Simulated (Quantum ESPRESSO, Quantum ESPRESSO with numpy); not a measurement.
# AlP: deformation potentials from strained cells, part 2 of 2

What does a small strain do to the gap and valleys of AlP?

Quantum ESPRESSO 7.5; DFT LDA, scalar-relativistic, plane waves, GBRV ultrasoft pseudopotentials.

So far. Step 10 (Ground state of the strained cell: along z, -1 %): The run ends at a pressure of 0.02 GPa.

The database entry behind the starting cell differs from later determinations by our own check (0.1 to 0.3 % short, probably kX units), so it need not match the best structure at ambient conditions.

## 14. Ground state of the strained cell: shear along [111], -1 %

The cell differs from the one that the last finished run ended in (a 3.893 → 3.816 Å, b 3.893 → 3.816 Å, c 3.893 → 3.816 Å, α 58.7 → 61.3°, β 58.7 → 61.3°, γ 58.7 → 61.3°).

Input file relax.in:

```
&control
   calculation = 'relax'
   prefix = 'x'
   outdir = './tmp'
   pseudo_dir = './pseudo'
   tprnfor = .true.
   tstress = .true.
   forc_conv_thr = 1.5d-04
   etot_conv_thr = 1.0d-06
   nstep = 40
/
&system
   ibrav = 0
   nat = 2
   ntyp = 2
   ecutwfc = 40.0
   ecutrho = 240.0
   occupations = 'fixed'
   nbnd = 6
/
&electrons
   conv_thr = 1.0d-10
   mixing_beta = 0.7
   electron_maxstep = 100
/
&ions
/
ATOMIC_SPECIES
 Al     26.9815  Al.upf
 P      30.9738  P.upf
CELL_PARAMETERS angstrom
    -0.054510000    2.698245000    2.698245000
     2.698245000   -0.054510000    2.698245000
     2.698245000    2.698245000   -0.054510000
ATOMIC_POSITIONS crystal
 Al     0.000000000   0.000000000   0.000000000
 P      0.250000000   0.250000000   0.250000000
K_POINTS automatic
 6 6 6 0 0 0
```

On the command line:

```console
OMP_NUM_THREADS=1 mpirun -n 4 pw.x -nk 4 -in relax.in > relax.out
```

It took 5.4 s on 4 MPI ranks of Intel Xeon Platinum 8488C (Sapphire Rapids), shared host; peak memory 0.28 GiB.

The relaxation ends 2.3 meV an atom lower, with a largest force of 3.0e-4 eV/Å.

## 15. Strained cell: shear along [111], -1 %

Input file bands.in:

```
&control
  verbosity = 'high'
   calculation = 'bands'
   prefix = 'x'
   outdir = './tmp'
   pseudo_dir = './pseudo'
/
&system
  nbnd = 12
   ibrav = 0
   nat = 2
   ntyp = 2
   ecutwfc = 40.0
   ecutrho = 240.0
   occupations = 'fixed'
/
&electrons
  diago_full_acc = .true.
  diago_thr_init = 1.0d-9
   conv_thr = 1.0d-10
   mixing_beta = 0.7
   electron_maxstep = 100
/
ATOMIC_SPECIES
 Al     26.9815  Al.upf
 P      30.9738  P.upf
CELL_PARAMETERS angstrom
    -0.054510000    2.698245000    2.698245000
     2.698245000   -0.054510000    2.698245000
     2.698245000    2.698245000   -0.054510000
ATOMIC_POSITIONS crystal
 Al    -0.001574515  -0.001574515  -0.001574515
 P      0.251574515   0.251574515   0.251574515
K_POINTS crystal
 4
   0.000000000  0.500000000  0.500000000 1
   0.500000000  0.000000000  0.500000000 1
   0.500000000  0.500000000  0.000000000 1
   0.000000000  0.000000000  0.000000000 1
```

On the command line:

```console
OMP_NUM_THREADS=1 mpirun -n 4 pw.x -nk 4 -in bands.in > bands.out
```

Elapsed: 1.7 s, on 4 MPI ranks; peak memory 0.28 GiB; 6 s of CPU time.

From the highest filled level of the list; bands 1 to 4 are filled. Levels at the listed points:

| k1 | k2 | k3 | band 2 (eV) | band 3 (eV) | band 4 (eV) | band 5 (eV) | band 6 (eV) | band 7 (eV) |
| --- | --- | --- | --- | --- | --- | --- | --- | --- |
| 0 | 0.5 | 0.5 | -5.56 | -2.436 | -2.188 | 1.242 | 2.177 | 10.59 |
| 0.5 | 0 | 0.5 | -5.56 | -2.436 | -2.188 | 1.242 | 2.177 | 10.59 |
| 0.5 | 0.5 | 0 | -5.56 | -2.436 | -2.188 | 1.242 | 2.177 | 10.59 |
| 0 | 0 | 0 | -0.2415 | -0.2415 | 0 | 2.888 | 4.166 | 4.166 |

## 16. Deformation potentials

Levels of different cells share no zero. Differences between bands need none; single edges are taken against the potential at the nuclei.

This step: DFT LDA, scalar-relativistic, plane waves, GBRV ultrasoft pseudopotentials (Quantum ESPRESSO with numpy post-processing).

This step gave:

```
bulk modulus                            : 86.7 GPa
conduction volume potential             : 3.962 eV, from the electrostatic potential at the nuclei
valence volume potential                : 2.063 eV, from the electrostatic potential at the nuclei
C11                                     : 129.8 GPa
C12                                     : 64.9 GPa
C44                                     : 61.7 GPa
shear deformation potential b           : -1.593 eV (Bir-Pikus, valence band at Γ)
shear deformation potential d           : -4.789 eV (Bir-Pikus, valence band at Γ)
Ξu of the X valleys                     : 5.305 eV, Herring-Vogt Xi_u of that conduction valley
effective acoustic potentials           : 5.45, 6.87 eV, electrons and holes, as the scattering model takes them: the volume part, with a shear part where a uniaxial potential or b and d were obtained; below cubic symmetry the r.m.s. over the strain directions that were run, each counted once
volume deformation potential of the gap : 1.9 eV, dE_gap/dlnV
pressure coefficient of the gap         : -21.9 meV/GPa
```

Central differences at +-0.01; hydro per unit volume strain; trig: xy = yz = xz; mean over a degenerate set; potential at the nuclei: smooth potential under a Gaussian of 0.2 Å, mean over atoms; neither reference gives absolute potentials. Deformation, by row:

| strain | band | point | kx (Å⁻¹) | ky (Å⁻¹) | kz (Å⁻¹) | dE/d(strain), from the electrostatic potential at the nuclei (eV) | the same from the deepest semicore band (eV) | lowest branch less the mean (eV) | highest branch less the mean (eV) |
| --- | --- | --- | --- | --- | --- | --- | --- | --- | --- |
| hydro | conduction | X | -1.153 | 0 | 0 | 3.962 | - | - | - |
| hydro | valence | Γ | 0 | 0 | 0 | 2.063 | - | 0 | 0 |
| zz | conduction | X | -1.153 | 0 | 0 | 2.192 | - | - | - |
| zz | conduction | X | 0 | 0 | -1.153 | 7.497 | - | - | - |
| zz | valence | Γ | 0 | 0 | 0 | 2.063 | - | -3.186 | 1.593 |
| trig | conduction | X | -1.153 | 0 | 0 | 0.065 | - | - | - |
| trig | valence | Γ | 0 | 0 | 0 | -0.002 | - | -16.59 | 8.294 |

One per cent more volume, by uniform scaling, moves the gap of 1.43 eV by +19 meV.

## 17. Summary of results

| Quantity | Value |
| --- | --- |
| bulk modulus | 86.7 GPa |
| conduction volume potential | 3.962 eV, from the electrostatic potential at the nuclei |
| valence volume potential | 2.063 eV, from the electrostatic potential at the nuclei |
| C11 | 129.8 GPa |
| C12 | 64.9 GPa |
| C44 | 61.7 GPa |
| shear deformation potential b | -1.593 eV (Bir-Pikus, valence band at Γ) |
| shear deformation potential d | -4.789 eV (Bir-Pikus, valence band at Γ) |
| Ξu of the X valleys | 5.305 eV, Herring-Vogt Xi_u of that conduction valley |
| effective acoustic potentials | 5.45, 6.87 eV, electrons and holes, as the scattering model takes them: the volume part, with a shear part where a uniaxial potential or b and d were obtained; below cubic symmetry the r.m.s. over the strain directions that were run, each counted once |
| volume deformation potential of the gap | 1.9 eV, dE_gap/dlnV |
| pressure coefficient of the gap | -21.9 meV/GPa |

The gap changes by 1.90 eV per unit of uniform volume strain, and by -22 meV per GPa of hydrostatic pressure. Uniform shrinking of the cell narrows the gap. A stretch along a cube axis splits the equivalent conduction valleys, which repopulates them and changes the conductivity mass. Differences between bands need no reference. Shifts of a single edge depend on the reference, and the one used here is not absolute. Without spin–orbit coupling the valence top is threefold; the coupling would split off one band and change the heavy-hole masses.

[Launcher and loader lines and one remark on files are left out of these logs.]

[Logs are printed without paths, hosts, clocks, repeated set-up lines and the standing remarks that a program may print on its own settings, such as how far it seeks lower states.]

[Hosts, paths, dates, database ids (printed as entryN), source tags and the programs' standing remarks are cut or masked in the printed files.]
